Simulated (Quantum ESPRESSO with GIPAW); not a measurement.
**Solid-state NMR of SiO2 (Stishovite) by GIPAW**

Wanted: NMR shieldings for each site of SiO2 (Stishovite).

**The experiment.** The 29Si shift is -191.1 ppm against TMS, in “29Si NMR Chemical Shifts in Crystalline and Amorphous Silicon Nitrides” (Ponomarev et al., Materials 11, 1646 (2018); PMC6164960), quoting earlier work.

Main program and level: Quantum ESPRESSO with GIPAW 8.0dev (patched build); DFT, PBEsol, plane-wave PAW (pslibrary 1.0.0 recipes), scalar-relativistic, GIPAW; a patched development version of the program.

**1. Set-up**

The structure is tetragonal, space group P4_2/mnm (No. 136). Conventional cell: a = 4.177 Å, b = 4.177 Å, c = 2.665 Å, α = 90.00°, β = 90.00°, γ = 90.00°. Nearest to Si lie 6 O at 1.76 to 1.80 Å. Nearest to O lie 3 Si at 1.76 to 1.80 Å. Farther neighbours and most contacts between anions are not listed.

The cell is an entry of the Crystallography Open Database.

A relaxation of the atoms beforehand (Quantum ESPRESSO with GIPAW) moved none by more than 0.003 Å.

**2. Ground state**

GIPAW is a response on top of the ground state, so the wavefunctions come first. Their errors pass straight into the induced current, hence the tight threshold. No empty states are asked for: the response is solved without them. The mesh has a spacing of 0.34 Å⁻¹ at most. The PAW files were made with ld1.x from the pslibrary 1.0.0 recipes, with GIPAW reconstruction switched on.

scf.in

```
&control
  calculation = 'scf'
  prefix = 'x'
  outdir = './tmp/'
  pseudo_dir = './'
/
&system
  ibrav = 0
  nat = 6
  ntyp = 2
  ecutwfc = 55
  ecutrho = 330
  nbnd = 16
/
&electrons
  conv_thr = 1.0d-10
  mixing_beta = 0.7
  electron_maxstep = 100
/
ATOMIC_SPECIES
  Si 28.085 Si.pbesol-n-kjpaw_psl.1.0.0-gipaw.UPF
  O 15.999 O.pbesol-n-kjpaw_psl.1.0.0-gipaw.UPF
CELL_PARAMETERS angstrom
  4.17730000 0.00000000 0.00000000
  0.00000000 4.17730000 0.00000000
  0.00000000 0.00000000 2.66520000
ATOMIC_POSITIONS crystal
  Si 0.50000000 0.50000000 0.50000000
  Si 0.00000000 0.00000000 0.00000000
  O 0.80551360 0.19448640 0.50000000
  O 0.69448640 0.69448640 0.00000000
  O 0.19448640 0.80551360 0.50000000
  O 0.30551360 0.30551360 0.00000000
K_POINTS automatic
  5 5 7 0 0 0
```

Command:

```console
$ mpirun -np 4 pw.x -nk 4 -in scf.in > scf.out
```

The program printed:

```text
using ibrav=0 with symmetry is DISCOURAGED, use correct ibrav instead

     bravais-lattice index     =            0
     lattice parameter (alat)  =       7.8940  a.u.
     unit-cell volume          =     313.8468 (a.u.)^3
     number of atoms/cell      =            6
     number of atomic types    =            2
     number of electrons       =        32.00
     number of Kohn-Sham states=           16
     kinetic-energy cutoff     =      55.0000  Ry
     charge density cutoff     =     330.0000  Ry
     scf convergence threshold =      1.0E-10
     mixing beta               =       0.7000
     number of iterations used =            8  plain     mixing
     Exchange-correlation= SLA-PW-PSX-PSC
                           (   1   4  10   8   0   0   0)
[...]
Si                4.00    28.08500     Si( 1.00)
     O                 6.00    15.99900     O ( 1.00)

     16 Sym. Ops., with inversion, found ( 8 have fractional translation)
[...]
number of k points=    24
[...]
Dense  grid:    31693 G-vectors     FFT dimensions: (  48,  48,  30)

     Smooth grid:    17307 G-vectors     FFT dimensions: (  40,  40,  24)

     Check: negative core charge=   -0.000003

     Initial potential from superposition of free atoms

     starting charge      31.9989, renormalised to      32.0000
     Starting wfcs are   24 randomized atomic wfcs

     Self-consistent Calculation

     iteration #  1     ecut=    55.00 Ry     beta= 0.70
     Davidson diagonalization with overlap
     ethr =  1.00E-02,  avg # of iterations =  2.1

     total energy              =    -255.40644373 Ry
     estimated scf accuracy    <       1.50541860 Ry

     iteration #  2     ecut=    55.00 Ry     beta= 0.70
     Davidson diagonalization with overlap
     ethr =  4.70E-03,  avg # of iterations =  5.5

     total energy              =    -256.46751401 Ry
     estimated scf accuracy    <       0.48903452 Ry

     iteration #  3     ecut=    55.00 Ry     beta= 0.70
     Davidson diagonalization with overlap
     ethr =  1.53E-03,  avg # of iterations =  2.7

     total energy              =    -256.45576574 Ry
     estimated scf accuracy    <       0.14520633 Ry

[...]
total energy              =    -256.56489468 Ry
[...]
iteration # 32     ecut=    55.00 Ry     beta= 0.70
     Davidson diagonalization with overlap
     ethr =  4.28E-13,  avg # of iterations =  1.2

     total energy              =    -256.56489468 Ry
     estimated scf accuracy    <          6.2E-10 Ry

     iteration # 33     ecut=    55.00 Ry     beta= 0.70
     Davidson diagonalization with overlap
     ethr =  4.28E-13,  avg # of iterations =  8.5

     End of self-consistent calculation
     [one-electron energies left out]

!    total energy              =    -256.56489468 Ry
     total all-electron energy =     -1758.778383 Ry
     estimated scf accuracy    <          7.5E-12 Ry

     The total energy is the sum of the following terms:
     one-electron contribution =     -11.73187985 Ry
     hartree contribution      =      31.57526914 Ry
     xc contribution           =     -42.73392954 Ry
     ewald contribution        =    -127.92686266 Ry
     one-center paw contrib.   =    -105.74749176 Ry

     convergence has been achieved in  33 iterations
[...]
JOB DONE.
```

Run time: 35 s. Hardware: 4 MPI ranks of Arm Neoverse V1, shared host; peak memory 0.55 GiB.

It converged in 33 cycles to an estimated accuracy of 7e-12 Ry, on 24 irreducible k-points.

**3. Shieldings**

A uniform field breaks periodicity, so gipaw.x applies it as a wave of small q and takes the limit. It solves for the first-order states, builds the induced current and gets the field at each nucleus by Biot–Savart; the PAW spheres add what the smooth waves miss near the nuclei. pawproj makes the reconstruction use the PAW data sets' own projectors.

nmr.in

```
&inputgipaw
  job = 'nmr'
  prefix = 'x'
  tmp_dir = './tmp/'
  restart_mode = 'from_scratch'
  verbosity = 'low'
  q_gipaw = 0.01
  spline_ps = .true.
  conv_threshold = 1.0d-11
  use_nmr_macroscopic_shape = .false.
  pawproj(1) = .true.
  pawproj(2) = .true.
/
```

Command:

```console
$ mpirun -np 4 gipaw.x -in nmr.in > nmr.out
```

The program printed:

```text
[banner, memory and clock lines left out]
[a note of our patched build left out]

     Parallelizing q-star over 1 images

     IMPORTANT: XC functional enforced from input :
     Exchange-correlation= PBESOL
                           (   1   4  10   8   0   0   0)
     Any further DFT definition will be discarded
     Please, verify this is what you really want

     Check: negative core charge=   -0.000003
[...]
alpha_pv=     45.1700 eV

     spline_ps is .false., expect some extrapolation errors

     q-space interpolation up to    66.00 Rydberg

     GIPAW job: nmr
     NMR macroscopic correction: no
[...]
Computing the magnetic susceptibility     isolve=0    ethr=  0.1000E-10
     Starting from scratch
     k-point #    1 of    24      pool #  1    cpu time:       0.9
[...]
End of magnetic susceptibility calculation

     f-sum rule (1st term):
           -30.1263          0.0000          0.0000
             0.0000        -30.1263          0.0000
             0.0000          0.0000        -30.1722

     f-sum rule (2nd term):
            -0.6991          0.0000          0.0000
             0.0000         -0.6991          0.0000
             0.0000          0.0000         -0.6580

     f-sum rule (should be   -30.8234):
           -30.8254          0.0000          0.0000
             0.0000        -30.8254          0.0000
             0.0000          0.0000        -30.8301

[... susceptibilities left out ...]
     Contributions to the NMR chemical shifts: -------------------------------

     Macroscopic shape contribution in ppm:                    0.00
             0.0000          0.0000          0.0000
             0.0000          0.0000          0.0000
             0.0000          0.0000          0.0000

     Core contribution in ppm:

     Atom  1  Si  pos: (  0.500000  0.500000  0.319010)  core sigma:         836.91
     Atom  2  Si  pos: (  0.000000  0.000000  0.000000)  core sigma:         836.91
     Atom  3  O   pos: (  0.805514  0.194486  0.319010)  core sigma:         270.50
     Atom  4  O   pos: (  0.694486  0.694486  0.000000)  core sigma:         270.50
     Atom  5  O   pos: (  0.194486  0.805514  0.319010)  core sigma:         270.50
     Atom  6  O   pos: (  0.305514  0.305514  0.000000)  core sigma:         270.50

     Bare contribution in ppm:

     Atom  1  Si  pos: (  0.500000  0.500000  0.319010)  bare sigma:         -28.96
[...]
Atom  2  Si  pos: (  0.000000  0.000000  0.000000)  bare sigma:         -28.96
[...]
Atom  3  O   pos: (  0.805514  0.194486  0.319010)  bare sigma:          33.64
[...]
Atom  4  O   pos: (  0.694486  0.694486  0.000000)  bare sigma:          33.64
[...]
Atom  5  O   pos: (  0.194486  0.805514  0.319010)  bare sigma:          33.64
[...]
Atom  6  O   pos: (  0.305514  0.305514  0.000000)  bare sigma:          33.64
[...]
Diamagnetic contribution in ppm:

     Atom  1  Si  pos: (  0.500000  0.500000  0.319010)  dia sigma:           1.66
[...]
Atom  2  Si  pos: (  0.000000  0.000000  0.000000)  dia sigma:           1.66
[...]
Atom  3  O   pos: (  0.805514  0.194486  0.319010)  dia sigma:          18.44
[...]
Atom  4  O   pos: (  0.694486  0.694486  0.000000)  dia sigma:          18.44
[...]
Atom  5  O   pos: (  0.194486  0.805514  0.319010)  dia sigma:          18.44
[...]
Atom  6  O   pos: (  0.305514  0.305514  0.000000)  dia sigma:          18.44
[...]
Paramagnetic contribution in ppm:

     Atom  1  Si  pos: (  0.500000  0.500000  0.319010)  para sigma:        -310.07
[...]
Atom  2  Si  pos: (  0.000000  0.000000  0.000000)  para sigma:        -310.07
[...]
Atom  3  O   pos: (  0.805514  0.194486  0.319010)  para sigma:          13.40
[...]
Atom  4  O   pos: (  0.694486  0.694486  0.000000)  para sigma:          13.40
[...]
Atom  5  O   pos: (  0.194486  0.805514  0.319010)  para sigma:          13.40
[...]
Atom  6  O   pos: (  0.305514  0.305514  0.000000)  para sigma:          13.40
[...]
Paramagnetic US occ-occ contribution in ppm:

     Atom  1  Si  pos: (  0.500000  0.500000  0.319010)  para_oo sigma:          -1.12
[...]
Atom  2  Si  pos: (  0.000000  0.000000  0.000000)  para_oo sigma:          -1.12
[...]
Atom  3  O   pos: (  0.805514  0.194486  0.319010)  para_oo sigma:          -1.45
[...]
Atom  4  O   pos: (  0.694486  0.694486  0.000000)  para_oo sigma:          -1.45
[...]
Atom  5  O   pos: (  0.194486  0.805514  0.319010)  para_oo sigma:          -1.45
[...]
Atom  6  O   pos: (  0.305514  0.305514  0.000000)  para_oo sigma:          -1.45
[...]
Paramagnetic US L_R Q_R contribution in ppm:

     Atom  1  Si  pos: (  0.500000  0.500000  0.319010)  para_lq sigma:           6.89
[...]
Atom  2  Si  pos: (  0.000000  0.000000  0.000000)  para_lq sigma:           6.89
[...]
Atom  3  O   pos: (  0.805514  0.194486  0.319010)  para_lq sigma:        -202.40
[...]
Atom  4  O   pos: (  0.694486  0.694486  0.000000)  para_lq sigma:        -202.40
[...]
Atom  5  O   pos: (  0.194486  0.805514  0.319010)  para_lq sigma:        -202.40
[...]
Atom  6  O   pos: (  0.305514  0.305514  0.000000)  para_lq sigma:        -202.40
[...]
Total NMR chemical shifts in ppm: ---------------------------------------
     (adopting the Simpson convention for anisotropy and asymmetry)-----------

     Atom  1  Si  pos: (  0.500000  0.500000  0.319010)  Total sigma:         505.31
           508.3722        -10.9347          0.0000
           -10.9347        508.3722         -0.0000
             0.0000          0.0000        499.1798

     Si      1    anisotropy:     21.00    eta:    0.1245
[...]
Atom  2  Si  pos: (  0.000000  0.000000  0.000000)  Total sigma:         505.31
[... its tensor is left out ...]
     Atom  3  O   pos: (  0.805514  0.194486  0.319010)  Total sigma:         132.12
           131.4896        -31.6538          0.0000
           -31.6538        131.4896         -0.0000
             0.0000         -0.0000        133.3839

     O       3    anisotropy:    -48.43    eta:    0.9218
[...]
Atom  4  O   pos: (  0.694486  0.694486  0.000000)  Total sigma:         132.12
[... its tensor is left out ...]
     Atom  5  O   pos: (  0.194486  0.805514  0.319010)  Total sigma:         132.12
[... its tensor is left out ...]
     Atom  6  O   pos: (  0.305514  0.305514  0.000000)  Total sigma:         132.12
[... its tensor is left out ...]
```

Run time: 2.2 min. Hardware: 4 MPI ranks; peak memory 0.28 GiB.

The f-sum rule is met to 0.0067 of 30.8 (0.02 %). Converged shieldings require that this miss be small, but a small miss does not prove them.

From the symmetric part of each tensor, with principal values σ11 ≤ σ22 ≤ σ33: σ_iso is their mean, the span is σ33 − σ11 and the skew 3(σ_iso − σ22)/span. (gipaw.x prints an anisotropy in another convention.)

```
site  atom no.  atoms in cell  σ_iso (ppm)  span (ppm)   skew
  Si         1              2        505.3        21.9   0.84
   O         3              4        132.1        63.3  -0.06
```

The macroscopic shape term is switched off. For a spherical sample the valence susceptibility of this run would add about 11 ppm to every site, a rough estimate, since the susceptibility converges slowly and lacks part of the PAW terms. Differences within the crystal don't depend on it, but shieldings of different compounds can't be compared to better than a few ppm without it.

In this run the largest span is that of O (site symmetry m2m), with principal values 99.8, 133.4 and 163.1 ppm.

How the isotropic values are made up (ppm). The core part is that of the free atom's core; bare is the current of the smooth valence states; the last two are what the PAW spheres add to the diamagnetic and the paramagnetic current:

```
site   core   bare  reconstruction, dia  reconstruction, para
  Si  836.9  -29.0                  1.7                -304.3
   O  270.5   33.6                 18.4                -190.5
```

17O also has a quadrupolar coupling here. It is not given: on PAW files the efg job of this gipaw.x leaves out the augmentation charge of neighbouring atoms and can miss by tens of per cent.

**4. Sites, surroundings and shifts**

Covalently bonded atoms count as neighbours within 1.18 times the sum of their radii. Otherwise a cation's neighbours lie within 1.2 times its shortest bond (1.3 for large cations, each anion's radius taken off where they differ), and an anion's are the cations that count it.

```
site  atom no.  atoms in cell  surroundings     bonds (Å)  σ_iso (ppm)
  Si         1              2          SiO6  1.76 to 1.80        505.3
   O         3              4  bound to Si3  1.76 to 1.80        132.1
```

**5. Comparison with the measured values**

Without a fitted line the measured shift still tests the calculation: for an exact theory σ + δ is one number for all compounds of a nucleus, up to the shape term, which is left out of σ and differs by some ppm between compounds.

```
nucleus, site  σ_iso (ppm)  measured δ (ppm)  σ + δ (ppm)  σ + δ of other compounds, same level
     29Si, Si        505.3            -191.1        314.2       Li2Si2O5 317.9, LiAlSi2O6 318.4
```

**6. What came out**

```
29Si shielding without shape term : 505.3 ppm
17O shielding without shape term  : 132.1 ppm
```

29Si has one site (SiO6), with isotropic shielding 505.3 ppm (shape term left out). A shift needs a reference, δ = σ_ref − σ, fixed on measured compounds; for 29Si of this kind at this level too few were at hand, or they scattered too widely about a line, so none is given. For 29Si, σ + δ is 314.2 ppm here and 318.2 ppm on average over 2 other sites: with that reference and slope one the shift would be off by +4.0 ppm. No sound run at another cutoff or mesh is at hand, so convergence rests on the f-sum rule and on experience with these files. This build of gipaw.x prints that it is not audited and that its numbers are no references by themselves. It also reports spline_ps as false although the input sets it; why was not traced. pw.x warned of eigenvalues not converged in some cycles of 2 ground-state runs, which then met the threshold.

[Banner, clock, file and message-heading lines were taken out of the pw.x and gipaw.x logs.]

[Logs are printed without paths, hosts, clocks, repeated set-up lines and the standing remarks that a program may print on its own settings, such as how far it seeks lower states.]

[Hosts, paths, dates, database ids (printed as entryN), source tags and the programs' standing remarks are cut or masked in the printed files.]

[Where no reference line passes its bar on scatter, no shift is given, so a measured shift of this compound may stand uncompared.]
